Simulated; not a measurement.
# The gap of SrHfO3 (Pm-3m): a ladder of methods and an error budget

Wanted: the gap of SrHfO3 (Pm-3m) by functionals, hybrids and G0W0, carried to the basis limit, with what remains uncertain.

Program: an electronic-structure code. Level of theory: density functionals, hybrids, G0W0, plane waves, PAW. Results are calculated unless marked as measured.

## Step 1: The structure

It takes space group Pm-3m (No. 221, cubic). The conventional cell has a = 4.114 Å, b = 4.114 Å, c = 4.114 Å, α = 90.00°, β = 90.00°, γ = 90.00°. Sr has 12 O at 2.91 Å nearest. Hf has 6 O at 2.06 Å nearest. O has 2 Hf at 2.06 Å and 4 Sr at 2.91 Å nearest. Farther neighbours and most contacts between anions are not listed.

The cell and positions come from the Crystallography Open Database and are kept as given unless a step says otherwise. Spin-orbit coupling is left out unless a step names it. The default PAW set here is soft_1. Its files were made with PBE; for other functionals the partial waves and projectors stay those of PBE.

## Step 2: LDA bands

Levels along a band path, at the cheap level, show where the edges lie and whether the meshes to come will hold them.

This step: DFT, LDA, plane waves, PAW.

input.yaml reads:

```yaml
crystal:
  lattice:
    - [4.1138, 0.0, 0.0]
    - [0.0, 4.1138, 0.0]
    - [0.0, 0.0, 4.1138]
  atoms:
    - { symbol: Sr, position: [0.5, 0.5, 0.5] }
    - { symbol: Hf, position: [0.0, 0.0, 0.0] }
    - { symbol: O, position: [0.5, 0.0, 0.0] }
    - { symbol: O, position: [0.0, 0.5, 0.0] }
    - { symbol: O, position: [0.0, 0.0, 0.5] }
kpoints:
  mp_grid: { grid: [6, 6, 6] }
  band_path:
    path:
      - [[0.0, 0.0, 0.0], [0.0, 0.5, 0.0], [0.5, 0.5, 0.0], [0.0, 0.0, 0.0], [0.5, 0.5, 0.5], [0.0, 0.5, 0.0]]
      - [[0.5, 0.5, 0.5], [0.5, 0.5, 0.0]]
    npoints: 10
hamiltonian:
  xc: lda
  pseudopotentials: { kind: paw, paw: { folder: "./paw" } }
scf:
  occupations: { method: fermi_dirac, width: 0.02 }
  n_extra_bands: 5
output:
  eigenvalues: true
  write_density: true
  write_potential: true
  elf: true
  volumetric_format: npy
```

On the command line:

```bash
$ dft run input.yaml --threads 3 --pin off --max-ram 92160MiB --backend cuda --events-out ev --progress --plain --runs-dir out --devices 1 --max-vram 13GiB
```

Numbers of over 12 decimals in the logs are rounded to 6 here.

Log:

```text
Warning: <dir> the record states the generating functional pbe (its physics header spells it `PBE`), which answers neither for hamiltonian.xc's functional nor for the lda family's — results may be inconsistent (PPs are generated against a specific XC)
Warning: <dir> the record states the generating functional pbe (its physics header spells it `PBE`), which answers neither for hamiltonian.xc's functional nor for the lda family's — results may be inconsistent (PPs are generated against a specific XC)
Warning: <dir> the record states the generating functional pbe (its physics header spells it `PBE`), which answers neither for hamiltonian.xc's functional nor for the lda family's — results may be inconsistent (PPs are generated against a specific XC)
scf.n_extra_bands = 5 over 27 filled bands (N_el = 54.0): the run solves 32 bands
GPUs: using 1 of 1 available (devices: 1).
Engine: dft, x86_64-unknown-linux-gnu
Pseudopotentials: kind: paw
Pseudopotential: Sr, paw, valence charge 10, recommended cutoff 420 eV (normal), <dir>
Pseudopotential: Hf, paw, valence charge 26, recommended cutoff 420 eV (normal), <dir>
Pseudopotential: O, paw, valence charge 6, recommended cutoff 420 eV (normal), <dir>
Functional definition: SPW92
  exchange = slater_x
  correlation = pw_c
device memory: the entry about to start is reckoned to put 1.1 GiB on a device that reports 73.5 GiB free (of which the cap on the GPU budget leaves the run 13.0 GiB)
GPU FFT provider: cuFFT
GPU libraries: cuBLAS 13.8.2, cuFFT 12.4.0, cuSOLVER 12.3.4
Crystal: 5 atoms, lattice volume = 69.619 Å³
Basis set: ecut = 420 eV, 1357 PW (Γ)
Bands: 32, of which v1, the nominal top of the filled ones, is band 27 counted from 1 (26 counted from 0)
Symmetry: 48 space group operations
Space group: Pm-3m (ITA 221), of the structure as read, at distance tolerance 4.1e-5 Å
k-points: 20 of 216
Non-local potential: Sr, projectors of the file, l = 0: 3, l = 1: 2, l = 2: 2
Non-local potential: Hf, projectors of the file, l = 0: 3, l = 1: 2, l = 2: 2, l = 3: 3
Non-local potential: O, projectors of the file, l = 0: 2, l = 1: 2, l = 2: 1
PAW form: soft (Blöchl's): semilocal exchange-correlation on the pseudo side does not see the compensation charge
PAW frozen core: Sr, regenerated for the run's functional, and the local potential with it (the file was generated under x = pbe(κ = 0.804, μ = 0.219515), c = pbe(β = 0.066725))
PAW frozen core: Hf, regenerated for the run's functional, and the local potential with it (the file was generated under x = pbe(κ = 0.804, μ = 0.219515), c = pbe(β = 0.066725))
PAW frozen core: O, regenerated for the run's functional, and the local potential with it (the file was generated under x = pbe(κ = 0.804, μ = 0.219515), c = pbe(β = 0.066725))
PAW one-centre angular grid: Sr, 110 points (default); XC on 64 Gauss nodes
PAW one-centre angular grid: Hf, 590 points (default); XC on 64 Gauss nodes
PAW one-centre angular grid: O, 110 points (default); XC on 64 Gauss nodes
Initial density: superposition of atomic densities (chi_scale 0.1, normalization cell, long waves kept (reshape's long-wave potential 0.00 eV rms))
Initial wavefunctions: pseudopotential atomic-orbital guess
GPU buffer pool allocated for 27000 grid points (all kernels)
GPU transforms: local potential and band sums: pruned to the plane-wave sphere, on 27×27×27
Functional: x = slater, c = lda
SCF iter   1: F=—  HF=-20598.531949 eV  |F-HF|=—  |Δ(HF+E_count)|=         —  Δρ=9.27e-2  dr2=4.98e0  ethr=3.10e-3  ⟨swp⟩=9.2  Hψ=3162  notcnv=0
preconditioner: auto → Resta (q_TF=auto, 2.615 Å⁻¹)  ε∞=4.8  [insulator: Δε(μ)=2.129 eV  Ē_g=15.168 eV  σ=0.020 eV  W_gap=1.00  n_scr=18 (ndim 8)  ℏωp=29.5 eV  f_vac=0.000  D(μ)=0.00/eV (n_scr^D=0)  ε∞_Penn≈4.8]
SCF iter   2: F=—  HF=-20597.371219 eV  |F-HF|=—  |Δ(HF+E_count)|=    1.16e0  Δρ=3.42e-2  dr2=7.16e-1  ethr=3.10e-3  ⟨swp⟩=3.0  Hψ=1477  notcnv=0  defer=20
SCF iter   3: F=—  HF=-20597.176487 eV  |F-HF|=—  |Δ(HF+E_count)|=   1.95e-1  Δρ=1.85e-2  dr2=2.12e-1  ethr=1.33e-3  ⟨swp⟩=2.0  Hψ=1050  notcnv=0  defer=20
SCF iter   4: F=—  HF=-20597.128380 eV  |F-HF|=—  |Δ(HF+E_count)|=   4.81e-2  Δρ=5.82e-3  dr2=1.24e-2  ethr=3.93e-4  ⟨swp⟩=2.9  Hψ=1288  notcnv=0  defer=20
SCF iter   5: F=—  HF=-20597.132176 eV  |F-HF|=—  |Δ(HF+E_count)|=   3.80e-3  Δρ=2.18e-3  dr2=2.87e-3  ethr=2.29e-5  ⟨swp⟩=2.1  Hψ=1202  notcnv=0  defer=20
SCF iter   6: F=—  HF=-20597.131416 eV  |F-HF|=—  |Δ(HF+E_count)|=   7.59e-4  Δρ=4.18e-4  dr2=1.22e-4  ethr=5.32e-6  ⟨swp⟩=2.0  Hψ=1219  notcnv=0  defer=20
SCF iter   7: F=—  HF=-20597.131455 eV  |F-HF|=—  |Δ(HF+E_count)|=   3.84e-5  Δρ=1.48e-4  dr2=1.45e-5  ethr=2.25e-7  ⟨swp⟩=2.1  Hψ=1180  notcnv=0  defer=20
SCF iter   8: F=—  HF=-20597.131630 eV  |F-HF|=—  |Δ(HF+E_count)|=   1.75e-4  Δρ=3.84e-5  dr2=1.14e-6  ethr=2.69e-8  ⟨swp⟩=2.0  Hψ=1092  notcnv=0  defer=20
SCF iter   9: F=-20597.131630 eV  HF=-20597.131630 eV  |F-HF|=4.15e-8  |Δ(HF+E_count)|=   2.05e-8  Δρ=8.75e-6  dr2=5.86e-8  ethr=1.85e-10  ⟨swp⟩=8.6  Hψ=2628  notcnv=0
SCF 1 converged in 9 iterations: F = -20597.131630 eV  dr2 = 5.86e-8
[...]
device memory: the entry about to start is reckoned to put 1.8 GiB on a device that reports 72.0 GiB free (of which the cap on the GPU budget leaves the run 13.0 GiB)
NSCF: frozen V_eff on 62 k-points, pencils in batches of 32, up to order 144
SCF converged after 9 iterations
Free energy (F): -20597.131630 eV
Harris-Foulkes:  -20597.131630 eV  (|F-HF|=4.15e-8)
Internal energy: -20597.131630 eV  (E = F + TS)
E sigma→0 (E₀):  -20597.131630 eV
Fermi energy:    11.851126 eV
--- Per-component energies (eV) ---
  E_band       = -169.219639
  E_kinetic    = 1142.378630
  E_local      = -9547.518383  (includes V_loc(G=0)·N_el)
  E_nonlocal   = 479.061788
  E_hartree    = 4346.925634
  E_xc         = -650.146879
  E_vxc        = -683.401125  (∫ρ·V_xc dr)
  E_paw        = -10506.949211  (= ΣΔE_a)
  E_vpaw       = -253.589821  (= ΣTr[D̂ρ^β])
  E_aug_tail   = 0.002472  (compensation charges beyond the density's cutoff)
  E_ewald      = -5863.927668
  E_core_change = 3.041987  (= ΣΔE_core)
  E_smearing   = -0.000000  (= −TS)
  E_closure    = -0.000000  (closes the sum)
  Σ components = -20597.131630   (vs F -20597.131630, Δ=0.00e0)
--- Band table (eV; the first three rows and the last of 20) ---
  k-point 0: bands = [... 23 lower, 9.0477, 9.8337, 9.8337, 9.8337, 13.6666, 13.6666, 13.6666, 14.4990, ... 1 higher]
  k-point 1: bands = [... 23 lower, 8.8566, 9.0202, 9.7493, 9.7493, 13.7835, 14.3247, 14.3247, 15.0716, ... 1 higher]
  k-point 2: bands = [... 23 lower, 8.2718, 8.5214, 9.6587, 9.6587, 14.0596, 15.6769, 15.6769, 15.9627, ... 1 higher]
  k-point 19: bands = [... 23 lower, 6.5001, 10.0222, 10.0222, 10.0222, 16.1876, 16.1876, 16.1876, 18.1544, ... 1 higher]
```

The job ended after 3.7 s (1 × NVIDIA H100 80GB HBM3 (shared by 6 runs) with 3 threads of AMD EPYC 7R13 (Zen 3), shared host; peak memory 0.94 GiB).

Numbers from this step:

```yaml
filled_bands: 27
gap: 3.644 eV
valence_top_at: R
conduction_bottom_at: Γ
least_direct_gap: 3.833 eV
```

The gap is indirect, with the least direct gap 0.19 eV higher.

The electronic bands at the labelled points (eV, zero at the top of the highest nominally filled band):

```csv
point,band 24,band 25,band 26,band 27,band 28,band 29,band 30,band 31
Γ,-0.97,-0.19,-0.19,-0.19,3.64,3.64,3.64,4.48
halfway,-1.51,-1.34,-0.33,-0.33,3.89,4.96,4.96,5.52
X,-2.03,-1.65,-0.39,-0.39,4.21,6.39,6.51,6.51
halfway,-1.65,-1.31,-0.70,-0.53,5.36,6.40,6.44,7.16
M,-1.41,-1.41,-0.86,-0.07,6.44,6.44,6.71,6.95
halfway,-1.53,-1.22,-0.63,-0.58,5.13,5.14,5.34,6.34
Γ,-0.97,-0.19,-0.19,-0.19,3.64,3.64,3.64,4.48
halfway,-2.54,-0.80,-0.80,-0.51,5.53,5.53,5.86,6.58
R,-3.52,0.00,0.00,0.00,6.17,6.17,6.17,8.13
halfway,-2.43,-0.80,-0.69,-0.43,5.87,6.31,6.83,7.29
X,-2.03,-1.65,-0.39,-0.39,4.21,6.39,6.51,6.51
jump to R,-3.52,0.00,0.00,0.00,6.17,6.17,6.17,8.13
halfway,-2.58,-0.57,-0.57,-0.04,6.45,6.50,6.50,7.51
M,-1.41,-1.41,-0.86,-0.07,6.44,6.44,6.71,6.95
```

Electrostatic potential energy in the ac plane at fractional y = 0.000, with atoms of Hf and O within 0.2 Å of it. With pseudopotentials it is smooth inside the atoms' cores, unlike the true potential.

Values in eV, 14 rows by 14 columns, each cell a mean:
```
-12 -18 -19  -5   5 -10 -26 -29 -22  -4   4  -9 -21 -16
-21 -21 -13   0   9   5 -12 -16  -6   8   7  -3 -18 -21
-11  -8   1   8  12  14  13  12  14  14  11   6  -3  -9
  3   5   9  12  14  15  15  15  15  15  13  11   7   4
 -9  -1  11  14  15  15  15  15  15  15  15  14   8  -4
-27 -20   4  14  15  15  15  15  15  15  15  14  -6 -22
-31 -27  -4  14  15  15  14  14  15  15  15  12 -16 -29
-30 -25   0  14  15  15  14  14  15  15  15  13 -12 -26
-15  -7  11  14  15  15  15  15  15  15  15  14   5 -10
  3   7  11  13  14  15  15  15  15  15  14  12   9   5
 -7  -4   3   9  13  14  14  14  14  14  12   8   0  -5
-20 -18  -7   3  11  11   0  -4   4  11   9   1 -13 -19
-15 -20 -18  -4   7  -7 -25 -27 -20  -1   5  -8 -21 -18
 -5 -15 -20  -7   3 -15 -30 -31 -27  -9   3 -11 -21 -12
```
Columns run along a (4.1 Å; values clipped at the 3rd and 97th percentile), rows up along c (4.1 Å). Atoms in or near the plane, at fractional coordinates: Hf at (0.00, 0.00), O at (0.50, 0.00), O at (0.00, 0.50).

ELF in the ac plane at fractional y = 0.000, with atoms of Hf and O within 0.2 Å of it. It is the smooth field of the valence electrons, not physical close to the nuclei.

Ten even steps from '0' (0.02) to '9' (0.85), each cell a mean:
```
99725976893499
98514899982279
43102688751024
33211245420123
98741011002589
89972000004798
37973000015896
68973000014897
99851000002689
55420133211245
32102577741012
87314899972157
99725987983389
99835963893499
```
Columns run along a (4.1 Å), rows up along c (4.1 Å). Atoms in or near the plane, at fractional coordinates: Hf at (0.00, 0.00), O at (0.50, 0.00), O at (0.00, 0.50).

## Step 3: LDA+SOC

Spin-orbit coupling can split or shift the edges; a non-collinear run measures by how much.

This step: DFT, LDA with spin-orbit coupling, plane waves, PAW.

input.yaml, the sections that differ from step 2:

```yaml
kpoints:
  mp_grid: { grid: [6, 6, 6] }
  band_path:
    path: [[0.0, 0.0, 0.0], [0.0, 0.5, 0.0], [0.5, 0.5, 0.0], [0.5, 0.5, 0.5]]
    npoints: 1
hamiltonian:
  xc: lda
  pseudopotentials: { kind: paw_fr, paw: { folder: "./paw" } }
scf:
  occupations: { method: fixed }
  n_extra_bands: 10
magnetization:
  noncollinear: true
  spin_orbit: true
# crystal, output: as in step 2
```

Log:

```text
[...]
GPUs: using 1 of 1 available (devices: 1).
[...]
non-collinear run that drives no moment, with spin-orbit: no starting moment large enough to seed its density (crystal.atoms[].spin), no starting occupations that ask for one, no magnetisation constraint and no magnetic field, so the semilocal B_xc is pinned to zero
[...]
GPU FFT provider: cuFFT
[...]
k-point 0: bands = [... 50 lower, 9.9308, 9.9308, 9.9308, 9.9308, 13.5809, 13.5809, 13.5809, 13.5809, ... 6 higher]
  k-point 1: bands = [... 50 lower, 9.6609, 9.6609, 9.8588, 9.8588, 13.7588, 13.7588, 14.2396, 14.2396, ... 6 higher]
  k-point 2: bands = [... 50 lower, 9.5408, 9.5408, 9.7836, 9.7836, 14.0468, 14.0468, 15.5822, 15.5822, ... 6 higher]
  k-point 19: bands = [... 50 lower, 10.0198, 10.0198, 10.0198, 10.0198, 16.1329, 16.1329, 16.2002, 16.2002, ... 6 higher]
[key lines of the parts left out:]
SCF converged after 9 iterations
Magnetization: |M| = 0.0000 μB,  M = (+0.0000, +0.0000, +0.0000) μB
Free energy (F): -20615.537280 eV
Fermi energy:    10.019754 eV
```

The job ended after 14 s (1 × NVIDIA H100 80GB HBM3 (shared by 6 runs) with 3 threads; peak memory 1 GiB).

Numbers from this step:

```
gap                  : 3.561 eV
valence top at       : R
conduction bottom at : Γ
least direct gap     : 3.650 eV
```

The gap stands −0.08 eV against LDA.

## Step 4: HSE06

The screened hybrid is the usual rung above semilocal functionals: a quarter of exact exchange, cut off beyond a few ångström.

This step: DFT, HSE06, plane waves, PAW.

input.yaml reads:

```yaml
crystal:
  lattice:
    - [4.1138, 0.0, 0.0]
    - [0.0, 4.1138, 0.0]
    - [0.0, 0.0, 4.1138]
  atoms:
    - { symbol: Sr, position: [0.5, 0.5, 0.5] }
    - { symbol: Hf, position: [0.0, 0.0, 0.0] }
    - { symbol: O, position: [0.5, 0.0, 0.0] }
    - { symbol: O, position: [0.0, 0.5, 0.0] }
    - { symbol: O, position: [0.0, 0.0, 0.5] }
kpoints:
  mp_grid: { grid: [4, 4, 4] }
  band_path:
    path: [[0.0, 0.0, 0.0], [0.0, 0.5, 0.0], [0.5, 0.5, 0.0], [0.5, 0.5, 0.5]]
    npoints: 1
hamiltonian:
  xc: hse06
  pseudopotentials: { kind: paw, paw: { folder: "./paw" } }
scf:
  occupations: { method: fixed }
  n_extra_bands: 5
output:
  eigenvalues: true
```

Log:

```text
[...]
GPUs: using 1 of 1 available (devices: 1).
[...]
davidson cushion auto → on  (no smearing: the cushion is to keep the highest requested band from converging to the state above it; pin scf.eigensolver.cushion to override)
[...]
GPU FFT provider: cuFFT
GPU libraries: cuBLAS 13.8.2, cuFFT 12.4.0, cuSOLVER 12.3.4
Crystal: 5 atoms, lattice volume = 69.619 Å³
Basis set: ecut = 420 eV, 1357 PW (Γ)
[...]
Fermi energy:    9.379870 eV
[...]
--- Band table (eV; the first three rows and the last of 10) ---
  k-point 0: bands = [... 23 lower, 8.3226, 9.0927, 9.0927, 9.0927, 14.7474, 14.7474, 14.7474, 15.5955, ... 1 higher]
  k-point 1: bands = [... 23 lower, 7.8080, 7.9793, 8.9474, 8.9474, 15.0136, 16.0965, 16.0965, 16.6507, ... 1 higher]
  k-point 2: bands = [... 23 lower, 7.2015, 7.6758, 8.8675, 8.8675, 15.3602, 17.5757, 17.7325, 17.7923, ... 1 higher]
  k-point 9: bands = [... 23 lower, 5.6568, 9.3799, 9.3799, 9.3799, 17.2748, 17.2748, 17.2748, 19.5768, ... 1 higher]
[key lines of the parts left out:]
Free energy (F): -20980.305288 eV
```

Elapsed: 28 s, on 1 × NVIDIA H100 80GB HBM3 (shared by 6 runs) with 3 threads; peak memory 1.1 GiB.

This step gave:

```
gap                  : 5.368 eV
valence top at       : R
conduction bottom at : Γ
least direct gap     : 5.655 eV
```

The gap stands +1.72 eV against LDA.

## Step 5: PBE0

PBE0 differs from HSE06 by long-range exchange, so the pair shows what that tail is worth.

This step: DFT, PBE0, plane waves, PAW.

input.yaml: that of step 4 with these lines changed.

```diff
@@ -17,3 +17,3 @@
 hamiltonian:
-  xc: hse06
+  xc: pbe0
   pseudopotentials: { kind: paw, paw: { folder: "./paw" } }
```

Log:

```text
[...]
GPUs: using 1 of 1 available (devices: 1).
[...]
GPU FFT provider: cuFFT
GPU libraries: cuBLAS 13.8.2, cuFFT 12.4.0, cuSOLVER 12.3.4
Crystal: 5 atoms, lattice volume = 69.619 Å³
Basis set: ecut = 420 eV, 1357 PW (Γ)
Bands: 32, of which v1, the nominal top of the filled ones, is band 27 counted from 1 (26 counted from 0)
Symmetry: 48 space group operations
[...]
k-points: 10 of 64
[...]
Fermi energy:    8.986091 eV
[...]
--- Band table (eV; the first three rows and the last of 10) ---
  k-point 0: bands = [... 23 lower, 7.9344, 8.7061, 8.7061, 8.7061, 15.1101, 15.1101, 15.1101, 15.9301, ... 1 higher]
  k-point 1: bands = [... 23 lower, 7.4095, 7.5791, 8.5588, 8.5588, 15.3785, 16.4732, 16.4732, 17.0055, ... 1 higher]
  k-point 2: bands = [... 23 lower, 6.7921, 7.2651, 8.4778, 8.4778, 15.7282, 17.9438, 18.1098, 18.1842, ... 1 higher]
  k-point 9: bands = [... 23 lower, 5.2391, 8.9861, 8.9861, 8.9861, 17.6422, 17.6422, 17.6422, 19.9303, ... 1 higher]
[key lines of the parts left out:]
Free energy (F): -20978.092387 eV
```

The job ended after 26 s (1 × NVIDIA H100 80GB HBM3 (shared by 6 runs) with 3 threads; peak memory 1.1 GiB).

Numbers from this step:

```yaml
gap: 6.124 eV
valence_top_at: R
conduction_bottom_at: Γ
least_direct_gap: 6.404 eV
```

The gap stands +2.48 eV against LDA.

(Part 1 of 3 ends here.)

[Paths, hosts, dates, memory and timing lines, banners, echoed tables and standing remarks are left out of the program output.]

[Logs are printed without paths, hosts, clocks, repeated set-up lines and the standing remarks that a program may print on its own settings, such as how far it seeks lower states.]

[Runs of the session that timed out or met a known fault of the program may be left out.]

[Cells called generated may have been cut or substituted from an entry of the Crystallography Open Database or the Materials Project.]

[Hosts, paths, dates, database ids (printed as entryN), source tags and the programs' standing remarks are cut or masked in the printed files.]
